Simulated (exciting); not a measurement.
**Rb L₃-edge absorption of RbCl, all-electron BSE**

Aim: the Rb L₃ absorption edge of RbCl with the electron–hole interaction treated explicitly, and what each term of the kernel does.

Program: exciting sodium. Level of theory: X-ray absorption, core-level Bethe-Salpeter equation, exchange and statically screened direct term, Tamm-Dancoff, all-electron LAPW+lo PBE. Results are calculated unless marked as measured.

The database entry behind the starting cell differs from later determinations by our own check (about 0.5 % short), so it need not match the best structure at ambient conditions.

## 1. Set-up

Symmetry: Fm-3m, No. 225, cubic system. The conventional cell has a = 6.548 Å, b = 6.548 Å, c = 6.548 Å, α = 90.00°, β = 90.00°, γ = 90.00°. Nearest to Rb lie 6 Cl at 3.27 Å. Nearest to Cl lie 6 Rb at 3.27 Å. Farther neighbours and most contacts between anions are not listed.

Coordinates:

```xyz
2
Lattice="0.0000 3.2740 3.2740 3.2740 0.0000 3.2740 3.2740 3.2740 0.0000" Properties=species:S:1:pos:R:3 pbc="T T T"
Rb    0.0000    0.0000    0.0000
Cl    3.2740    3.2740    3.2740
```

Differences between curves are given as r.m.s. difference over r.m.s. height.

## 2. The self-consistent potential

The species files are the program's own, with muffin-tin radii set in the input.

The input, input.xml:

```
<input>
  <title>RbCl</title>
  <structure speciespath="." autormt="false" epslat="1.0e-5">
    <crystal>
      <basevect>0.0000000000 6.1869633309 6.1869633309</basevect>
      <basevect>6.1869633309 0.0000000000 6.1869633309</basevect>
      <basevect>6.1869633309 6.1869633309 0.0000000000</basevect>
    </crystal>
    <species speciesfile="Rb.xml" rmt="2.464">
      <atom coord="0.0000000000 0.0000000000 0.0000000000"/>
    </species>
    <species speciesfile="Cl.xml" rmt="2.300">
      <atom coord="0.5000000000 0.5000000000 0.5000000000"/>
    </species>
  </structure>
  <groundstate do="fromscratch" xctype="GGA_PBE" ngridk="4 4 4" rgkmax="7" gmaxvr="14" nempty="8" swidth="0.001" maxscl="100" epsengy="1e-5"/>
</input>
```

The run is started by

```sh
OMP_NUM_THREADS=1 mpirun -n 4 exciting
```

Numbers of over 12 decimals in the logs are rounded to 6 here.

The log of the run:

```text
EXCITING SODIUM started
********************************************************************************
* Ground-state run starting from atomic densities                              *
********************************************************************************
+ Starting initialization                                                      +
[... lattice and species ...]
 Spin treatment                             :    spin-unpolarised
 Number of Bravais lattice symmetries       :      48
[...]
+ Self-consistent loop stopped                                                 +
 STATE.OUT is written
********************************************************************************
* Groundstate module stopped                                                   *
********************************************************************************
 Total time spent (seconds)                 :        23.22
- CAUTION! Warnings have been written in file WARNING.OUT !                    -
| EXCITING SODIUM stopped                                                      =
[key lines of the parts left out:]
Total energy                               :     -3443.12543437
Fermi energy                               :         0.06263041
```

Elapsed: 26 s, on 4 MPI ranks of Intel Xeon at 2.70GHz, shared host.

The warnings file holds hints only, no warning.

The mesh shows a gap of 5.10 eV. Core levels (Dirac, from the valence top):

```csv
atom,level,energy (eV)
Rb,2s1/2,-1999.1
Rb,2p1/2,-1812.4
Rb,2p3/2,-1751.6
Rb,3s1/2,-289.8
Rb,3p1/2,-222.9
Rb,3p3/2,-213.8
Rb,3d3/2,-96.8
Rb,3d5/2,-95.2
```

## 3. A richer basis for the empty states

Each species file gets more local orbitals, built from u and its energy derivative at 0.15 Ha and u at 0.9 Ha.

input.xml is that of step 2.

The input, SPECIES.xml, added lines:

```
<lo l="L">  <!-- L = 0, 1, 2 -->
  <wf matchingOrder="0" trialEnergy="0.1500" searchE="false"/>
  <wf matchingOrder="1" trialEnergy="0.1500" searchE="false"/>
  <wf matchingOrder="0" trialEnergy="0.9000" searchE="false"/>
</lo>
```

The run is started by

```sh
OMP_NUM_THREADS=1 mpirun -n 4 exciting
```

The log of the run:

```text
EXCITING SODIUM started
********************************************************************************
* Ground-state run starting from atomic densities                              *
********************************************************************************
+ Starting initialization                                                      +
[... lattice and species ...]
 Spin treatment                             :    spin-unpolarised
 Number of Bravais lattice symmetries       :      48
[...]
+ Self-consistent loop stopped                                                 +
 STATE.OUT is written
********************************************************************************
* Groundstate module stopped                                                   *
********************************************************************************
 Total time spent (seconds)                 :        23.73
- CAUTION! Warnings have been written in file WARNING.OUT !                    -
| EXCITING SODIUM stopped                                                      =
[key lines of the parts left out:]
Total energy                               :     -3443.12579167
Fermi energy                               :         0.06276459
```

Run time: 26 s. Hardware: 4 MPI ranks.

Against the first ground state the total energy moves by -5 meV an atom and the gap by -0.04 eV.

## 4. Screening, kernels and BSE for Rb atom 1

The absorber has 6 Cl at 3.27 Å (octahedral, site symmetry m-3m).

Changes to input.xml since step 3:

```diff
@@ -15,3 +15,19 @@
   </structure>
-  <groundstate do="fromscratch" xctype="GGA_PBE" ngridk="4 4 4" rgkmax="7" gmaxvr="14" nempty="8" swidth="0.001" maxscl="100" epsengy="1e-5"/>
+  <groundstate do="skip" xctype="GGA_PBE" ngridk="4 4 4" rgkmax="7" gmaxvr="14" nempty="8" swidth="0.001" maxscl="100" epsengy="1e-5"/>
+  <xs xstype="BSE" ngridk="3 3 3" ngridq="3 3 3" vkloff="0.097 0.273 0.493" rgkmax="7" nempty="35" gqmax="3" lmaxapwwf="5" lmaxemat="3" broad="0.02352" tevout="true">
+    <energywindow intv="64.115 65.732" points="439"/>
+    <screening screentype="full" nempty="56"/>
+    <BSE xas="true" xasspecies="1" xasatom="1" xasedge="L3" bsetype="singlet" nstlxas="1 31"/>
+    <qpointset>
+      <qpoint>0 0 0</qpoint>
+    </qpointset>
+    <plan>
+      <doonly task="xsgeneigvec"/>
+      <doonly task="writepmatxs"/>
+      <doonly task="scrgeneigvec"/>
+      <doonly task="scrwritepmat"/>
+      <doonly task="screen"/>
+      <doonly task="scrcoulint"/>
+    </plan>
+  </xs>
 </input>
```

The input, input.xml for the exchange start (cutoff and plan only):

```
  gqmax="2"
  <plan>
    <doonly task="exccoulint"/>
  </plan>
```

The input, input.xml for the last start (plan only):

```
  <plan>
    <doonly task="bse"/>
  </plan>
```

The run is started by

```sh
OMP_NUM_THREADS=1 mpirun -n 4 exciting
OMP_NUM_THREADS=1 mpirun -n 4 exciting
OMP_NUM_THREADS=4 exciting
```

The log of the run:

```text
| EXCITING SODIUM started for task xsgeneigvec ( 301)                          =
One-shot GS runs for BSE calculations
One-shot GS runs for k+qmt/2 grids
Info(xsgeneigvec): Generating eigenvectors for Q-point      1
Info(xsgeneigvec): Generation of eigenvectors finished
| EXCITING SODIUM started for task writepmatxs ( 320)                          =
Info(writepmatxs): Momentum matrix elements finished
| EXCITING SODIUM started for task scrgeneigvec ( 401)                         =
One-shot GS runs for BSE calculations
One-shot GS runs for k+qmt/2 grids
[...]
Info(setup_bse_block): Setting up RR part of hamiltonian
Info(setup_bse_block): Singlet spin state
Info(bse): Diagonalizing RR Hamiltonian (TDA)
Info(bse): Invoking Lapack routine ZHEEVR
      3348 eigen solutions found in the interval:
         i1=       1 i2=    3348
Info(bse): Writing excition energies and oscillator strengths to text file.
Info(makespectrum_dist): Making spectrum using formula for coupling with time reversed AR basis.
Info(makespectrum_dist): Using formalism for vanishing momentum transfer.
Info(writederived): Writing quantities derived from the macroscopic dielectric function.
Info(bselauncher): Spectrum finished for iqmt=  1
Info(bselauncher): All done for BSE type singlet
```

Run time: 9 min. Hardware: 4 MPI ranks.

Wall time by task: xsgeneigvec 5.8 s, writepmatxs 7.5 s, scrgeneigvec 3.4 s, scrwritepmat 4.9 s, screen 17 s, scrcoulint 97 s, exccoulint 5.6 min, bse 59 s.

The Rb L₃ spectrum of Rb atom 1 (energy from the Kohn–Sham onset, core level to the lowest empty state found on the meshes used, 1756.67 eV; the ground-state mesh sets it, and the shifted mesh has its lowest transition 0.47 eV above it; Im ε scaled to the maximum of the singlet run; cut below the end of the band set):

| E (eV) | Im ε |
| --- | --- |
| -6.5 | 0.02 |
| -6.0 | 0.03 |
| -5.5 | 0.03 |
| -5.0 | 0.04 |
| -4.5 | 0.05 |
| -4.0 | 0.07 |
| -3.5 | 0.10 |
| -3.0 | 0.15 |
| -2.5 | 0.24 |
| -2.0 | 0.47 |
| -1.5 | 0.89 |
| -1.0 | 0.96 |
| -0.5 | 0.93 |
| 0.0 | 0.78 |
| 0.5 | 0.52 |
| 1.0 | 0.40 |
| 1.5 | 0.35 |
| 2.0 | 0.33 |
| 2.5 | 0.30 |
| 3.0 | 0.25 |
| 3.5 | 0.22 |
| 4.0 | 0.22 |
| 4.5 | 0.22 |
| 5.0 | 0.21 |
| 5.5 | 0.19 |
| 6.0 | 0.17 |
| 6.5 | 0.17 |
| 7.0 | 0.17 |
| 7.5 | 0.16 |
| 8.0 | 0.17 |
| 8.5 | 0.17 |
| 9.0 | 0.16 |
| 9.5 | 0.15 |
| 10.0 | 0.16 |
| 10.5 | 0.19 |
| 11.0 | 0.23 |
| 11.5 | 0.24 |
| 12.0 | 0.23 |
| 12.5 | 0.20 |
| 13.0 | 0.19 |
| 13.5 | 0.18 |
| 14.0 | 0.17 |
| 14.5 | 0.15 |
| 15.0 | 0.14 |
| 15.5 | 0.14 |
| 16.0 | 0.16 |
| 16.5 | 0.15 |
| 17.0 | 0.14 |
| 17.5 | 0.14 |
| 18.0 | 0.14 |
| 18.5 | 0.14 |
| 19.0 | 0.13 |
| 19.5 | 0.11 |
| 20.0 | 0.10 |
| 20.5 | 0.10 |
| 21.0 | 0.10 |
| 21.5 | 0.10 |
| 22.0 | 0.10 |

Maxima (height): -1.2 eV (1.00), -0.4 eV (0.94), 11.3 eV (0.24) and 16.2 eV (0.16).

The Hamiltonian has 3348 rows. The lowest groups of eigenvalues and the brightest ones, on the scale above (the program counts from the shifted mesh's onset, 0.47 eV higher). Core spinors bring spin-forbidden partners, so dark means forbidden by spin or by symmetry, and the shifted mesh splits states that symmetry would keep together:

```
energy (eV)  states within 10 meV  relative strength
     -1.563                     4              0.076
     -1.322                     4               0.83
     -1.307                     6               1.00
     -1.292                     2               0.19
     -0.533                     4              0.070
     -0.326                     4               0.71
     -0.282                     4               0.80
      0.434                     4              0.099
```

## 5. Independent particles

Changes to input.xml since step 4:

```diff
@@ -19,3 +19,3 @@
     <screening screentype="full" nempty="56"/>
-    <BSE xas="true" xasspecies="1" xasatom="1" xasedge="L3" bsetype="singlet" nstlxas="1 31"/>
+    <BSE xas="true" xasspecies="1" xasatom="1" xasedge="L3" bsetype="IP" nstlxas="1 31"/>
     <qpointset>
@@ -24,8 +24,3 @@
     <plan>
-      <doonly task="xsgeneigvec"/>
-      <doonly task="writepmatxs"/>
-      <doonly task="scrgeneigvec"/>
-      <doonly task="scrwritepmat"/>
-      <doonly task="screen"/>
-      <doonly task="scrcoulint"/>
+      <doonly task="bse"/>
     </plan>
```

The run is started by

```sh
OMP_NUM_THREADS=4 exciting
```

The log of the run:

```text
| EXCITING SODIUM started for task bse ( 445)                                  =
Info(bselauncher): Init time:    0.925573
Info(bselauncher): Setting up and diagonalizing BSE Hamiltonian.
Info(bselauncher): Using momentum transfer vectors from list :   1 to  1
Info(bselauncher): Distributing qmt-points over   1 processes.
Info(bselauncher): BSE type: IP
Info(bselauncher): Momentum transfer list index: iqmt=  1
Info(bselauncher): Momentum transfer: vqmtl=   0.000   0.000   0.000
Info(bse): Inspecting occupations...
Info(setranges_modxs): Number of non-reduced k-points:       27
[...]
highest unoccupied state:  39
  Opening gap with a scissor of:      0.000/H      0.000/eV
Info(select_transitions): Number of participating transitions:    3348
Info(bse): Selecting transitions...
Info(bse):bsegap (eV):  1757.134376
Info(bse): IP requested, nothing much to do
Info(bse): Writing excition energies and oscillator strengths to text file.
Info(makespectrum_dist): Making spectrum using formula for coupling with time reversed AR basis.
Info(makespectrum_dist): Using formalism for vanishing momentum transfer.
Info(writederived): Writing quantities derived from the macroscopic dielectric function.
Info(bselauncher): Spectrum finished for iqmt=  1
Info(bselauncher): All done for BSE type IP
```

Run time: 3 s. Hardware: 4 threads.

Maxima (height): 5.1 eV (0.45), 6.6 eV (0.45), 10.1 eV (0.29), 14.5 eV (0.33) and 20.2 eV (0.29); 1 lower ones aren't listed. Against the singlet run the r.m.s. difference is 93 %. Moving the earlier curve by +6.5 eV leaves 45 %. The highest maximum lies at 5.1 eV (0.45), against -1.2 eV (1.00).

## 6. Exchange alone

Changes to input.xml since step 5:

```diff
@@ -19,3 +19,3 @@
     <screening screentype="full" nempty="56"/>
-    <BSE xas="true" xasspecies="1" xasatom="1" xasedge="L3" bsetype="IP" nstlxas="1 31"/>
+    <BSE xas="true" xasspecies="1" xasatom="1" xasedge="L3" bsetype="RPA" nstlxas="1 31"/>
     <qpointset>
```

The run is started by

```sh
OMP_NUM_THREADS=4 exciting
```

The log of the run:

```text
| EXCITING SODIUM started for task bse ( 445)                                  =
Info(bselauncher): Init time:    0.828646
Info(bselauncher): Setting up and diagonalizing BSE Hamiltonian.
Info(bselauncher): Using momentum transfer vectors from list :   1 to  1
Info(bselauncher): Distributing qmt-points over   1 processes.
Info(bselauncher): BSE type: RPA
Info(bselauncher): Momentum transfer list index: iqmt=  1
Info(bselauncher): Momentum transfer: vqmtl=   0.000   0.000   0.000
Info(bse): Inspecting occupations...
Info(setranges_modxs): Number of non-reduced k-points:       27
[...]
Info(setup_bse_block): Setting up RR part of hamiltonian
Info(setup_bse_block): Using RPA approximation
Info(bse): Diagonalizing RR Hamiltonian (TDA)
Info(bse): Invoking Lapack routine ZHEEVR
      3348 eigen solutions found in the interval:
         i1=       1 i2=    3348
Info(bse): Writing excition energies and oscillator strengths to text file.
Info(makespectrum_dist): Making spectrum using formula for coupling with time reversed AR basis.
Info(makespectrum_dist): Using formalism for vanishing momentum transfer.
Info(writederived): Writing quantities derived from the macroscopic dielectric function.
Info(bselauncher): Spectrum finished for iqmt=  1
Info(bselauncher): All done for BSE type RPA
```

Run time: 60 s. Hardware: 4 threads.

Maxima (height): 5.1 eV (0.45), 6.6 eV (0.45), 10.1 eV (0.29), 14.5 eV (0.33) and 20.2 eV (0.29); 1 lower ones aren't listed. The spectrum is that of the independent-particle run within 1 %.

## 7. Direct term alone

Changes to input.xml since step 6:

```diff
@@ -19,3 +19,3 @@
     <screening screentype="full" nempty="56"/>
-    <BSE xas="true" xasspecies="1" xasatom="1" xasedge="L3" bsetype="RPA" nstlxas="1 31"/>
+    <BSE xas="true" xasspecies="1" xasatom="1" xasedge="L3" bsetype="triplet" nstlxas="1 31"/>
     <qpointset>
```

The run is started by

```sh
OMP_NUM_THREADS=4 exciting
```

The log of the run:

```text
| EXCITING SODIUM started for task bse ( 445)                                  =
Info(bselauncher): Init time:    0.708306
Info(bselauncher): Setting up and diagonalizing BSE Hamiltonian.
Info(bselauncher): Using momentum transfer vectors from list :   1 to  1
Info(bselauncher): Distributing qmt-points over   1 processes.
Info(bselauncher): BSE type: triplet
Info(bselauncher): Momentum transfer list index: iqmt=  1
Info(bselauncher): Momentum transfer: vqmtl=   0.000   0.000   0.000
Info(bse): Inspecting occupations...
[...]
Info(setup_bse_block): Setting up RR part of hamiltonian
Info(setup_bse_block): Triplet spin state
Info(bse): Diagonalizing RR Hamiltonian (TDA)
Info(bse): Invoking Lapack routine ZHEEVR
      3348 eigen solutions found in the interval:
         i1=       1 i2=    3348
Info(bse): Writing excition energies and oscillator strengths to text file.
Info(makespectrum_dist): Making spectrum using formula for coupling with time reversed AR basis.
Info(makespectrum_dist): Using formalism for vanishing momentum transfer.
Info(writederived): Writing quantities derived from the macroscopic dielectric function.
Info(bselauncher): Spectrum finished for iqmt=  1
Info(bselauncher): All done for BSE type triplet
```

It took 63 s on 4 threads.

Maxima (height): -1.2 eV (1.00), -0.4 eV (0.93), 11.3 eV (0.24) and 16.2 eV (0.16). The spectrum is that of the singlet run within 1 %.

## 8. Broadening

Changed against the first singlet run: half width (eV) from 0.64 to 0.16.

Changes to input.xml since step 7:

```diff
@@ -16,6 +16,6 @@
   <groundstate do="skip" xctype="GGA_PBE" ngridk="4 4 4" rgkmax="7" gmaxvr="14" nempty="8" swidth="0.001" maxscl="100" epsengy="1e-5"/>
-  <xs xstype="BSE" ngridk="3 3 3" ngridq="3 3 3" vkloff="0.097 0.273 0.493" rgkmax="7" nempty="35" gqmax="3" lmaxapwwf="5" lmaxemat="3" broad="0.02352" tevout="true">
-    <energywindow intv="64.115 65.732" points="439"/>
+  <xs xstype="BSE" ngridk="3 3 3" ngridq="3 3 3" vkloff="0.097 0.273 0.493" rgkmax="7" nempty="35" gqmax="3" lmaxapwwf="5" lmaxemat="3" broad="0.00588" tevout="true">
+    <energywindow intv="64.115 65.732" points="824"/>
     <screening screentype="full" nempty="56"/>
-    <BSE xas="true" xasspecies="1" xasatom="1" xasedge="L3" bsetype="triplet" nstlxas="1 31"/>
+    <BSE xas="true" xasspecies="1" xasatom="1" xasedge="L3" bsetype="singlet" nstlxas="1 31"/>
     <qpointset>
```

The run is started by

```sh
OMP_NUM_THREADS=4 exciting
```

The log of the run:

```text
| EXCITING SODIUM started for task bse ( 445)                                  =
Info(bselauncher): Init time:    1.020208
Info(bselauncher): Setting up and diagonalizing BSE Hamiltonian.
Info(bselauncher): Using momentum transfer vectors from list :   1 to  1
Info(bselauncher): Distributing qmt-points over   1 processes.
Info(bselauncher): BSE type: singlet
Info(bselauncher): Momentum transfer list index: iqmt=  1
Info(bselauncher): Momentum transfer: vqmtl=   0.000   0.000   0.000
Info(bse): Inspecting occupations...
[...]
Info(setup_bse_block): Setting up RR part of hamiltonian
Info(setup_bse_block): Singlet spin state
Info(bse): Diagonalizing RR Hamiltonian (TDA)
Info(bse): Invoking Lapack routine ZHEEVR
      3348 eigen solutions found in the interval:
         i1=       1 i2=    3348
Info(bse): Writing excition energies and oscillator strengths to text file.
Info(makespectrum_dist): Making spectrum using formula for coupling with time reversed AR basis.
Info(makespectrum_dist): Using formalism for vanishing momentum transfer.
Info(writederived): Writing quantities derived from the macroscopic dielectric function.
Info(bselauncher): Spectrum finished for iqmt=  1
Info(bselauncher): All done for BSE type singlet
```

It took 66 s on 4 threads.

Against the singlet run the r.m.s. difference is 70 %. The highest maximum lies at -1.3 eV (3.06), against -1.2 eV (1.00). Only the width of each line changes; the area stays. A table step wider than the lines misses their tops.

```
E (eV)  first run  this run
  -6.0       0.03      0.01
  -5.0       0.04      0.01
  -4.0       0.07      0.02
  -3.0       0.15      0.04
  -2.0       0.47      0.20
  -1.0       0.96      0.79
   0.0       0.78      0.76
   1.0       0.40      0.33
   2.0       0.33      0.34
   3.0       0.25      0.24
   4.0       0.22      0.19
   5.0       0.21      0.22
   6.0       0.17      0.13
   7.0       0.17      0.16
   8.0       0.17      0.14
   9.0       0.16      0.13
  10.0       0.16      0.13
  11.0       0.23      0.29
  12.0       0.23      0.26
  13.0       0.19      0.20
  14.0       0.17      0.18
  15.0       0.14      0.10
  16.0       0.16      0.18
  17.0       0.14      0.15
  18.0       0.14      0.16
  19.0       0.13      0.13
  20.0       0.10      0.09
  21.0       0.10      0.09
  22.0       0.10      0.11
```

(Part 1 of 2 ends here.)

[Banner, clock and machine lines of the logs are left out without a mark of their own.]

[Logs are printed without paths, hosts, clocks, repeated set-up lines and the standing remarks that a program may print on its own settings, such as how far it seeks lower states.]

[Hosts, paths, dates, database ids (printed as entryN), source tags and the programs' standing remarks are cut or masked in the printed files.]
